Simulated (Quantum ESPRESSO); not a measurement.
## TlCuCl3: parallel moments in the primitive cell

Does TlCuCl3 keep a moment from a parallel start?

Method: PBE with U = 3.6 eV on Cu d (ortho-atomic projectors); plane waves with GBRV 1.5 PBE potentials, no spin-orbit coupling, in Quantum ESPRESSO 7.5.

## Step 1: Set-up

The structure is cubic, space group Pm-3m (No. 221). The conventional cell has a = 4.820 Å, b = 4.820 Å, c = 4.820 Å, α = 90.00°, β = 90.00°, γ = 90.00°. Tl has 12 Cl at 3.41 Å nearest. Cu has 6 Cl at 2.41 Å nearest. Cl has 2 Cu at 2.41 Å nearest. Farther neighbours and most contacts between anions are not listed.

The cell comes from Materials Project 2023-11-01, a database of computed structures, and need not be the stable phase.

## Step 2: Run 1 (ferro +)

The signs are those of the starting moments on the seeded atoms, the atoms that are given a moment.

ASE passes magmoms on as starting_magnetization. pw.x reads values of 1 or more as Bohr magnetons; where all are smaller, it reads them as fractions of the valence charge.

Input file pw.py:

```python
from ase import Atoms
from ase.calculators.espresso import Espresso, EspressoProfile

atoms = Atoms(['Tl', 'Cu', 'Cl', 'Cl', 'Cl'],
    cell=[[4.82013657, 0.0, 0.0],
         [0.0, 4.82013657, 0.0],
         [0.0, 0.0, 4.82013657]],
    scaled_positions=[[0.0, 0.0, 0.0],
         [0.5, 0.5, 0.5],
         [0.0, 0.5, 0.5],
         [0.5, 0.0, 0.5],
         [0.5, 0.5, 0.0]],
    pbc=True,
    magmoms=[0.0, 1.0, 0.0, 0.0, 0.0])
input_data = {
    'control': {'calculation': 'scf', 'prefix': 'pwscf', 'outdir': './tmp', 'disk_io': 'nowf'},
    'system': {'ecutwfc': 40.0, 'ecutrho': 280.0, 'nbnd': 53, 'occupations': 'smearing', 'smearing': 'fd', 'degauss': 0.00734986, 'nspin': 2},
    'electrons': {'conv_thr': 1e-08, 'electron_maxstep': 150, 'mixing_beta': 0.3},
}
atoms.calc = Espresso(
    profile=EspressoProfile(command='mpirun -n 2 pw.x -nk 2', pseudo_dir='pseudo'),
    pseudopotentials={'Cl': 'cl_pbe_v1.4.uspp.F.UPF', 'Cu': 'cu_pbe_v1.2.uspp.F.UPF', 'Tl': 'tl_pbe_v1.2.uspp.F.UPF'},
    input_data=input_data,
    kpts=(4, 4, 4),
    koffset=(0, 0, 0),
    additional_cards=['HUBBARD {ortho-atomic}', 'U Cu-3d 3.6000'])
energy = atoms.get_potential_energy(force_consistent=True)
print(f'free energy: {energy:.6f} eV')
print('site moments (muB):', atoms.get_magnetic_moments().round(3))
```

Run with:

```console
$ OMP_NUM_THREADS=1 python3 pw.py > pw.log
```

The log of the run:

```text
AssertionError: ((2, 0), 10)
(pw.x finished, but the reader of ASE stopped at the Hubbard occupations in its output; the numbers below come from pw.x itself.)

--- espresso.pwo ---
Program PWSCF v.7.5 starts

Warning: card &CELL ignored
Warning: card &FCP ignored
Warning: card &RISM ignored

     Message from routine setup:
     using ibrav=0 with symmetry is DISCOURAGED, use correct ibrav instead

     K-points division:     npool     =       2
     Subspace diagonalization in iterative solution of the eigenvalue problem:

     G-vector sticks info
     --------------------
     sticks:   dense  smooth     PW     G-vecs:    dense   smooth      PW
     Sum        1861    1049    317                59813    25725    4169

     Using Slab Decomposition

     bravais-lattice index     =            0
     lattice parameter (alat)  =       9.1087  a.u.
     unit-cell volume          =     755.7439 (a.u.)^3
     number of atoms/cell      =            5
     number of atomic types    =            3
     number of electrons       =        53.00
     number of Kohn-Sham states=           53
     kinetic-energy cutoff     =      40.0000  Ry
     charge density cutoff     =     280.0000  Ry
     scf convergence threshold =      1.0E-08
     mixing beta               =       0.3000
     number of iterations used =            8  plain     mixing
     Exchange-correlation=  SLA  PW   PBX  PBC
                           (   1   4   3   4   0   0   0)
     Hubbard projectors: ortho-atomic
     Hubbard parameters of DFT+U (Dudarev formulation) in eV:
     U(Cu-3d) =  3.6000

     Internal variables: lda_plus_u =T, lda_plus_u_kind = 0

     Internal variables: orbital_resolved =F, hub_pot_fix =F, apply_U = F

     celldm(1)=   9.108738  celldm(2)=   0.000000  celldm(3)=   0.000000
     celldm(4)=   0.000000  celldm(5)=   0.000000  celldm(6)=   0.000000

     crystal axes: (cart. coord. in units of alat)
               a(1) = (   1.000000   0.000000   0.000000 )
               a(2) = (   0.000000   1.000000   0.000000 )
               a(3) = (   0.000000   0.000000   1.000000 )

     reciprocal axes: (cart. coord. in units 2 pi/alat)
               b(1) = (  1.000000  0.000000  0.000000 )
               b(2) = (  0.000000  1.000000  0.000000 )
               b(3) = (  0.000000  0.000000  1.000000 )

     PseudoPot. # 1 for Tl read from file:
     tl_pbe_v1.2.uspp.F.UPF
     Pseudo is Ultrasoft + core correction, Zval = 13.0
     Generated by new atomic code, or converted to UPF format
     Using radial grid of  899 points,  6 beta functions with:
                l(1) =   0
                l(2) =   0
                l(3) =   1
                l(4) =   1
                l(5) =   2
                l(6) =   2
     Q(r) pseudized with  6 coefficients,  rinner =    1.100   1.100   1.100
                                                       1.100   1.100

     PseudoPot. # 2 for Cu read from file:
     cu_pbe_v1.2.uspp.F.UPF
     Pseudo is Ultrasoft + core correction, Zval = 19.0
     Generated by new atomic code, or converted to UPF format
     Using radial grid of  867 points,  6 beta functions with:
                l(1) =   0
                l(2) =   0
                l(3) =   1
                l(4) =   1
                l(5) =   2
                l(6) =   2
     Q(r) pseudized with  8 coefficients,  rinner =    1.150   1.150   1.150
                                                       1.150   1.150

     PseudoPot. # 3 for Cl read from file:
     cl_pbe_v1.4.uspp.F.UPF
     Pseudo is Ultrasoft + core correction, Zval =  7.0
     Generated by new atomic code, or converted to UPF format
     Using radial grid of  909 points,  6 beta functions with:
                l(1) =   0
                l(2) =   0
                l(3) =   1
                l(4) =   1
                l(5) =   2
                l(6) =   2
     Q(r) pseudized with  8 coefficients,  rinner =    1.300   1.300   1.300
                                                       1.300   1.300

     atomic species   valence    mass     pseudopotential
     Tl               13.00   204.38000     Tl( 1.00)
     Cu               19.00    63.54600     Cu( 1.00)
     Cl                7.00    35.45000     Cl( 1.00)

     Starting magnetic structure
     atomic species   magnetization
     Tl              0.000
     Cu              0.053
     Cl              0.000

     48 Sym. Ops., with inversion, found

   Cartesian axes

     site n.     atom                  positions (alat units)
         1        Tl     tau(   1) = (   0.0000000   0.0000000   0.0000000  )
         2        Cu     tau(   2) = (   0.5000000   0.5000000   0.5000000  )
         3        Cl     tau(   3) = (   0.0000000   0.5000000   0.5000000  )
         4        Cl     tau(   4) = (   0.5000000   0.0000000   0.5000000  )
         5        Cl     tau(   5) = (   0.5000000   0.5000000   0.0000000  )

     number of k points=    10  Fermi-Dirac smearing, width (Ry)=  0.0073
                       cart. coord. in units 2pi/alat
        k(    1) = (   0.0000000   0.0000000   0.0000000), wk =   0.0156250
        k(    2) = (   0.0000000   0.0000000   0.2500000), wk =   0.0937500
        k(    3) = (   0.0000000   0.0000000  -0.5000000), wk =   0.0468750
        k(    4) = (   0.0000000   0.2500000   0.2500000), wk =   0.1875000
        k(    5) = (   0.0000000   0.2500000  -0.5000000), wk =   0.1875000
        [... 5 further k-points ...]

     Dense  grid:    59813 G-vectors     FFT dimensions: (  50,  50,  50)

     Smooth grid:    25725 G-vectors     FFT dimensions: (  40,  40,  40)

     Check: negative core charge=   -0.000001
     Generating pointlists ...
     new r_m :   0.2917 (alat units)  2.6569 (a.u.) for type    1
     new r_m :   0.2063 (alat units)  1.8787 (a.u.) for type    2
     new r_m :   0.2063 (alat units)  1.8787 (a.u.) for type    3

     Initial potential from superposition of free atoms

     starting charge      51.9951, renormalised to      53.0000

     negative rho (up, down):  4.883E-02 4.885E-02

     STARTING HUBBARD OCCUPATIONS:

     =================== HUBBARD OCCUPATIONS ===================
     ------------------------ ATOM    2 ------------------------
     Tr[ns(  2)] (up, down, total) =   5.00000  3.00000  8.00000
     Atomic magnetic moment for atom   2 =   2.00000
     [... lines left out ...]
     Number of occupied Hubbard levels =    8.0000

     Atomic wfc used for Hubbard projectors are orthogonalized

     Starting wfcs are   34 randomized atomic wfcs +   19 random wfcs

     Self-consistent Calculation

     iteration #  1     ecut=    40.00 Ry     beta= 0.30
     Davidson diagonalization with overlap
     ethr =  1.00E-02,  avg # of iterations =  8.6

     =================== HUBBARD OCCUPATIONS ===================
     ------------------------ ATOM    2 ------------------------
     Tr[ns(  2)] (up, down, total) =   4.95752  4.92851  9.88603
     Atomic magnetic moment for atom   2 =   0.02901
     [... lines left out ...]
     Number of occupied Hubbard levels =    9.8860

     negative rho (up, down):  4.909E-02 4.913E-02

     total energy              =    -648.55933384 Ry
     estimated scf accuracy    <       1.05688095 Ry

     total magnetization       =     0.03 Bohr mag/cell
     absolute magnetization    =     0.15 Bohr mag/cell

     iteration #  2     ecut=    40.00 Ry     beta= 0.30
     Davidson diagonalization with overlap
     ethr =  1.99E-03,  avg # of iterations =  1.9

     negative rho (up, down):  4.870E-02 4.871E-02

     total energy              =    -648.74845769 Ry
     estimated scf accuracy    <       0.36163186 Ry

     total magnetization       =     0.43 Bohr mag/cell
     absolute magnetization    =     0.43 Bohr mag/cell

     iteration #  3     ecut=    40.00 Ry     beta= 0.30
     Davidson diagonalization with overlap
     ethr =  6.82E-04,  avg # of iterations =  2.0

     negative rho (up, down):  4.814E-02 4.808E-02

     total energy              =    -648.79762908 Ry
     estimated scf accuracy    <       0.03405309 Ry

     total magnetization       =     0.33 Bohr mag/cell
     absolute magnetization    =     0.33 Bohr mag/cell

     [... further iterations left out ...]

     iteration # 13     ecut=    40.00 Ry     beta= 0.30
     Davidson diagonalization with overlap
     ethr =  7.46E-09,  avg # of iterations =  1.8

     negative rho (up, down):  4.685E-02 4.683E-02

     total energy              =    -648.80312092 Ry
     estimated scf accuracy    <       0.00000160 Ry

     total magnetization       =    -0.01 Bohr mag/cell
     absolute magnetization    =     0.01 Bohr mag/cell

     iteration # 14     ecut=    40.00 Ry     beta= 0.30
     Davidson diagonalization with overlap
     ethr =  3.01E-09,  avg # of iterations =  3.5

     negative rho (up, down):  4.684E-02 4.684E-02

     total energy              =    -648.80313054 Ry
     estimated scf accuracy    <       0.00000055 Ry

     total magnetization       =     0.02 Bohr mag/cell
     absolute magnetization    =     0.02 Bohr mag/cell

     iteration # 15     ecut=    40.00 Ry     beta= 0.30
     Davidson diagonalization with overlap
     ethr =  1.04E-09,  avg # of iterations =  3.7

     negative rho (up, down):  4.684E-02 4.684E-02

     total energy              =    -648.80313783 Ry
     estimated scf accuracy    <       0.00000020 Ry

     total magnetization       =    -0.00 Bohr mag/cell
     absolute magnetization    =     0.00 Bohr mag/cell

     iteration # 16     ecut=    40.00 Ry     beta= 0.30
     Davidson diagonalization with overlap
     ethr =  3.72E-10,  avg # of iterations =  2.1

     negative rho (up, down):  4.684E-02 4.684E-02

     Magnetic moment per site  (integrated on atomic sphere of radius R)
     atom   1 (R=0.292)  charge= 11.5276  magn= -0.0000
     atom   2 (R=0.206)  charge= 17.3863  magn=  0.0003
     atom   3 (R=0.206)  charge=  5.2452  magn=  0.0001
     atom   4 (R=0.206)  charge=  5.2452  magn=  0.0001
     atom   5 (R=0.206)  charge=  5.2452  magn=  0.0001

     End of self-consistent calculation

     =================== HUBBARD OCCUPATIONS ===================
     ------------------------ ATOM    2 ------------------------
     Tr[ns(  2)] (up, down, total) =   4.71730  4.71702  9.43432
     Atomic magnetic moment for atom   2 =   0.00028
     [... lines left out ...]
     Number of occupied Hubbard levels =    9.4343

     [... lines left out ...]
     the Fermi energy is     5.3453 ev

!    total energy              =    -648.80313792 Ry
     estimated scf accuracy    <          3.6E-09 Ry
     smearing contrib. (-TS)   =      -0.00529323 Ry
     internal energy E=F+TS    =    -648.79784469 Ry

     The total energy is F=E-TS. E is the sum of the following terms:
     one-electron contribution =    -459.23883926 Ry
     hartree contribution      =     256.11064778 Ry
     xc contribution           =    -129.24106165 Ry
     ewald contribution        =    -316.49596557 Ry
     Hubbard energy            =       0.06737402 Ry

     total magnetization       =     0.00 Bohr mag/cell
     absolute magnetization    =     0.00 Bohr mag/cell

     convergence has been achieved in  16 iterations

=------------------------------------------------------------------------------=
   JOB DONE.
=------------------------------------------------------------------------------=
```

The job ended after 97 s (2 MPI ranks of Intel Xeon Platinum 8175M at 2.50GHz (Skylake/Cascade Lake), shared host; peak memory 0.51 GiB; 3.2 min of CPU time).

Spin moment in the atom's sphere by atom:

| atom | spin moment in the atom's sphere (μB) |
| --- | --- |
| Tl1 | 0.0000 |
| Cu2 | 0.0003 |
| Cl3 | 0.0001 |
| Cl4 | 0.0001 |
| Cl5 | 0.0001 |

Read from the output:

```
smearing term TS       : 0.07202 eV
magnetization          : 0 μB
absolute magnetization : 0 μB
final state            : non-magnetic
```

(Continued in part 2 of 2.)

[Logs and program files are shortened in this print: banners, set-up blocks, solver, clock and traceback lines can be left out without a mark of their own.]

[Logs are printed without paths, hosts, clocks, repeated set-up lines and the standing remarks that a program may print on its own settings, such as how far it seeks lower states.]

[Hosts, paths, dates, database ids (printed as entryN), source tags and the programs' standing remarks are cut or masked in the printed files.]

[Where a cell is said to come from a database of computed structures, the database is the Materials Project.]
